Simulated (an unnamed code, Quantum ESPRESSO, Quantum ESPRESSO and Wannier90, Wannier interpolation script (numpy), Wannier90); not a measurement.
# BeCo: anomalous Hall and Nernst conductivities from Wannier functions

Wanted: a Wannier model of BeCo with spin–orbit coupling, checked against the run, and its Hall response.

Program: Quantum ESPRESSO and Wannier90. Level of theory: PBE, plane waves, spinors with spin–orbit coupling; Wannier interpolation. Results are calculated unless marked as measured.

Most raw output is cut from this account.

## Step 1: Starting point

The structure is cubic, space group Pm-3m (No. 221). Conventional cell: a = 2.606 Å, b = 2.606 Å, c = 2.606 Å, α = 90.00°, β = 90.00°, γ = 90.00°. Nearest to Be lie 8 Co at 2.26 Å. Co has 8 Be at 2.26 Å nearest. Farther neighbours are not listed.

The cell is taken from the Crystallography Open Database. 

## Step 2: The state with spin–orbit coupling

Without spin–orbit coupling the anomalous Hall conductivity of a collinear magnet vanishes, so the run uses two-component states. It also sets the energy scale for the windows of the Wannier step. With the coupling on, the direction of the moments lowers the symmetry and decides which components may be finite.

Starting order: parallel moments, majority spin along (0.00, 0.00, 1.00).

scf.in reads:

```
&control
  calculation = 'scf', prefix = 'w', outdir = './tmp', pseudo_dir = './pseudo'
/
&system
  ibrav = 0, nat = 2, ntyp = 2
  ecutwfc = 82
  occupations = 'smearing', smearing = 'fd', degauss = 0.003675
  nbnd = 39
  noncolin = .true., lspinorb = .true.
  starting_magnetization(2) = 0.176, angle1(2) = 0.0000, angle2(2) = 0.0000
/
&electrons
  conv_thr = 1e-09, mixing_beta = 0.4, mixing_mode = 'plain', electron_maxstep = 100
/
CELL_PARAMETERS angstrom
 2.60600000 0.00000000 0.00000000
 0.00000000 2.60600000 0.00000000
 0.00000000 0.00000000 2.60600000
ATOMIC_SPECIES
 Be 1.0 Be.upf
 Co 1.0 Co.upf
ATOMIC_POSITIONS crystal
 Be 0.00000000 0.00000000 0.00000000
 Co 0.50000000 0.50000000 0.50000000
K_POINTS automatic
 8 8 8 0 0 0
```

Launch:

```sh
> OMP_NUM_THREADS=1 mpirun -n 2 pw.x -nk 2 -in scf.in > scf.out
```

It took 62 s on 2 MPI ranks of Arm Neoverse V2, shared host.

Read from the output:

```yaml
fermi_energy: 15.09 eV
magnetization: 0, 0, 0.43 μB
absolute_magnetization: 0.52 μB
```

Spin moment in the sphere by atom:

| atom | x (μB) | y (μB) | z (μB) | size |
| --- | --- | --- | --- | --- |
| Be1 | 0.000 | 0.000 | -0.027 | 0.027 |
| Co2 | 0.000 | 0.000 | 0.467 | 0.467 |

The largest moment ends at 0.47 μB, far under the largest typed one.

## Step 3: States along a path

A path that lies mostly off the mesh serves as the test of the interpolation.

bands.in reads:

```
&control
  calculation = 'bands', prefix = 'w', outdir = './tmp', pseudo_dir = './pseudo', verbosity = 'low'
/
&system
  ibrav = 0, nat = 2, ntyp = 2
  ecutwfc = 82
  occupations = 'smearing', smearing = 'fd', degauss = 0.003675
  nbnd = 39
  noncolin = .true., lspinorb = .true.
  starting_magnetization(2) = 0.176, angle1(2) = 0.0000, angle2(2) = 0.0000
/
&electrons
  conv_thr = 1e-09, mixing_beta = 0.4, mixing_mode = 'plain', electron_maxstep = 100, diago_full_acc = .true.
/
CELL_PARAMETERS angstrom
 2.60600000 0.00000000 0.00000000
 0.00000000 2.60600000 0.00000000
 0.00000000 0.00000000 2.60600000
ATOMIC_SPECIES
 Be 1.0 Be.upf
 Co 1.0 Co.upf
ATOMIC_POSITIONS crystal
 Be 0.00000000 0.00000000 0.00000000
 Co 0.50000000 0.50000000 0.50000000
K_POINTS crystal_b
6
 0.00000000 0.00000000 0.00000000 10
 0.00000000 0.50000000 0.00000000 10
 0.50000000 0.50000000 0.00000000 10
 0.00000000 0.00000000 0.00000000 10
 0.50000000 0.50000000 0.50000000 10
 0.00000000 0.50000000 0.00000000 10
```

Launch:

```sh
> OMP_NUM_THREADS=1 mpirun -n 2 pw.x -nk 2 -in bands.in > bands.out
```

Elapsed: 7.2 s, on 2 MPI ranks.

The run ended with an error.

## Step 4: Non-self-consistent run

This interface needs every point of a uniform mesh, without symmetry, and many empty states for the outer window.

nscf.in reads:

```
&control
  calculation = 'nscf', prefix = 'w', outdir = './tmp', pseudo_dir = './pseudo', verbosity = 'low'
/
&system
  ibrav = 0, nat = 2, ntyp = 2
  ecutwfc = 82
  occupations = 'smearing', smearing = 'fd', degauss = 0.003675
  nbnd = 64
  noncolin = .true., lspinorb = .true.
  starting_magnetization(2) = 0.176, angle1(2) = 0.0000, angle2(2) = 0.0000
  nosym = .true., noinv = .true.
/
&electrons
  conv_thr = 1e-09, mixing_beta = 0.4, mixing_mode = 'plain', electron_maxstep = 100, diago_full_acc = .true.
/
CELL_PARAMETERS angstrom
 2.60600000 0.00000000 0.00000000
 0.00000000 2.60600000 0.00000000
 0.00000000 0.00000000 2.60600000
ATOMIC_SPECIES
 Be 1.0 Be.upf
 Co 1.0 Co.upf
ATOMIC_POSITIONS crystal
 Be 0.00000000 0.00000000 0.00000000
 Co 0.50000000 0.50000000 0.50000000
K_POINTS crystal
125
 0.0000000000 0.0000000000 0.0000000000 0.00800000
 0.0000000000 0.0000000000 0.2000000000 0.00800000
 0.0000000000 0.0000000000 0.4000000000 0.00800000
 ... (the rest of the uniform mesh)
```

Launch:

```sh
> OMP_NUM_THREADS=1 mpirun -n 2 pw.x -nk 2 -in nscf.in > nscf.out
```

Elapsed: 1.8 min, on 2 MPI ranks.

## Step 5: Overlaps, projections and spin matrices

Overlaps between neighbouring points give spreads and the position operator; the spin matrices serve the spin current.

pw2wan.in reads:

```
&inputpp
  outdir = './tmp', prefix = 'w', seedname = 'w'
  write_mmn = .true., write_amn = .true., write_spn = .true., spn_formatted = .true.
/
```

Launch:

```sh
> OMP_NUM_THREADS=1 mpirun -n 2 pw2wannier90.x -in pw2wan.in > pw2wannier90.out
```

It took 31 s on 2 MPI ranks.

## Step 6: Wannier90

The subspace is chosen for smoothness across the zone with the frozen states kept; with no localisation steps the functions are the projections of the trial orbitals on that subspace.

w.win reads:

```
num_wann = 26
num_bands = 54
exclude_bands = 1-10
dis_win_max = 65.1
dis_froz_max = 18.09
dis_num_iter = 100
dis_conv_tol = 1e-7
dis_mix_ratio = 0.8
num_iter = 0
conv_tol = 1e-6
conv_window = 4
num_print_cycles = 50
guiding_centres = true
spinors = true
spn_formatted = true
write_u_matrices = true
begin projections
f=0.000000,0.000000,0.000000:s;p
f=0.500000,0.500000,0.500000:s;p;d
end projections
begin unit_cell_cart
ang
 2.60600000 0.00000000 0.00000000
 0.00000000 2.60600000 0.00000000
 0.00000000 0.00000000 2.60600000
end unit_cell_cart
begin atoms_frac
Be 0.00000000 0.00000000 0.00000000
Co 0.50000000 0.50000000 0.50000000
end atoms_frac
mp_grid = 5 5 5
begin kpoints
 0.0000000000 0.0000000000 0.0000000000
 0.0000000000 0.0000000000 0.2000000000
 0.0000000000 0.0000000000 0.4000000000
 ... (the rest of the uniform mesh)
end kpoints
```

Launch:

```sh
> OMP_NUM_THREADS=1 mpirun -n 2 wannier90.x w > wannier90.out
```

Wannier90's subspace iteration was stopped at its cap, which is common practice; the check of the interpolation is the first test of the model.

This step gave:

```
gauge-invariant spread : 13.61 Å²
diagonal spread        : 3.16e-6 Å²
off-diagonal spread    : 10.68 Å²
total spread           : 24.29 Å²
```

## Step 7: Hall conductivity by postw90

postw90 sums the same curvature point by point at zero temperature, here on a coarse mesh as a check of size and sign.

w.win reads:

```
(the same file with)
berry = true
berry_task = ahc
berry_kmesh = 15 15 15
berry_curv_adpt_kmesh = 3
berry_curv_adpt_kmesh_thresh = 200
fermi_energy_min = 14.0891
fermi_energy_max = 16.0891
fermi_energy_step = 0.1
```

Launch:

```sh
> OMP_NUM_THREADS=1 mpirun -n 2 postw90.x w > ahc.out
```

T = 0 K, mesh [15, 15, 15]. Table of anomalous Hall conductivity, xy by shift of the Fermi energy, zero at the Fermi energy typed for the model:

```csv
shift of the Fermi energy (eV),"anomalous Hall conductivity, xy (S/cm)"
-1.000,141
-0.900,-890
-0.800,-1107
-0.700,-1647
-0.600,-1943
-0.500,-807
-0.400,-344
-0.300,-399
-0.200,-1334
-0.100,203
0.000,236
0.100,187
0.200,37.3
0.300,30.5
0.400,21.3
0.500,-61.7
0.600,15.7
0.700,36.7
0.800,-6624
0.900,56.8
1.000,47
```

The scan is centred on the Fermi energy typed for the model. At zero temperature and on this coarse mesh it is a rough check.

## Step 8: Interpolation on dense meshes

Now the model is summed over the zone. Several meshes show the convergence; the finer ones use the symmetry of the state to skip equivalent points.

A script takes Wannier90's subspace and gauge as they are, with no iterations of its own, and reads the exact spin matrices. Pairs of states closer than 0.02 eV are damped in the spin and orbital sums (the key broadening serves the optics alone). Meshes are rounded to multiples of the Wannier mesh, and the results are averaged over the point group, which imposes its zeros and equalities. The key l_leaves_out drops the listed p shells from the orbital operator. Vectors are given as (σ_yz, σ_zx, σ_xy). The axis is that of the majority spin, which the programs print as a positive magnetization (up less down electrons); the magnetic moment of electrons points against their spin, so papers that count along it give the other sign.

berry.in reads:

```
seed = w
model = wannier90
reduce_mesh = true
fermi_energy = 15.08907
temperature = 200
threads = 2
electrons = 11
moments = 0.000 -0.000 -0.027  -0.000 -0.000 0.467
meshes = 25 25 25  55 55 55  80 80 80
outer_window = 5.27 65.1
frozen_window = 5.27 18.09
l_leaves_out = 2 4  # p shells of the metals
broadening = 0.2
plane = -0.5 -0.5 -0.0  1 0 0  0 1 0
plane_points = 61
node_window = 0.2
node_mesh = 14
```

Launch:

```sh
> python berry.py berry.in
```

Elapsed: 66 s, on 2 threads; peak memory 0.38 GiB.

The model could not be held against a path, so its sums are not taken as properties.

Read from the output:

```yaml
least_singular_value_of_the_projections: 0.3124
```

## Step 9: Spin Hall conductivity by postw90

postw90 gives one component by its own formula, as a check of size and sign.

w.win reads:

```
(the same file with)
berry = true
berry_task = shc
shc_method = qiao
berry_kmesh = 20 20 20
shc_alpha = 1
shc_beta = 2
shc_gamma = 3
kubo_adpt_smr = false
kubo_smr_fixed_en_width = 0.02
fermi_energy_min = 14.0891
fermi_energy_max = 16.0891
fermi_energy_step = 0.1
```

Launch:

```sh
> OMP_NUM_THREADS=1 mpirun -n 2 postw90.x w > shc.out
```

T = 0 K, mesh [20, 20, 20]. Spin Hall conductivity, z:xy against shift of the Fermi energy, zero at the Fermi energy typed for the model:

```
shift of the Fermi energy (eV)  spin Hall conductivity, z:xy ((hbar/e) S/cm)
                        -1.000                                          -623
                        -0.900                                          -654
                        -0.800                                          -809
                        -0.700                                          -498
                        -0.600                                         -1070
                        -0.500                                           330
                        -0.400                                         -61.8
                        -0.300                                          46.3
                        -0.200                                         -87.4
                        -0.100                                           108
                         0.000                                           116
                         0.100                                           130
                         0.200                                          98.8
                         0.300                                           107
                         0.400                                           106
                         0.500                                          90.2
                         0.600                                          40.1
                         0.700                                          41.7
                         0.800                                          -219
                         0.900                                          67.7
                         1.000                                          52.6
```

The scan is centred on the Fermi energy typed for the model. At zero temperature and on this coarse mesh it is a rough check.

## Step 10: Summary of results

| Property | Result |
| --- | --- |
| Hall conductivities | none obtained |

**Reading.** No Hall value is taken from this chain: the model could not be checked on a path, as told above.

[Logs and program files are shortened in this print: banners, set-up blocks, solver, clock and traceback lines can be left out without a mark of their own.]

[Logs are printed without paths, hosts, clocks, repeated set-up lines and the standing remarks that a program may print on its own settings, such as how far it seeks lower states.]

[Hosts, paths, dates, database ids (printed as entryN), source tags and the programs' standing remarks are cut or masked in the printed files.]

[Where a cell is said to come from a database of computed structures, the database is the Materials Project.]

[Lattice constants of own cells that a recipe calls measured were typed without a cited source.]

[This study's Quantum ESPRESSO runs used version 7.5.]
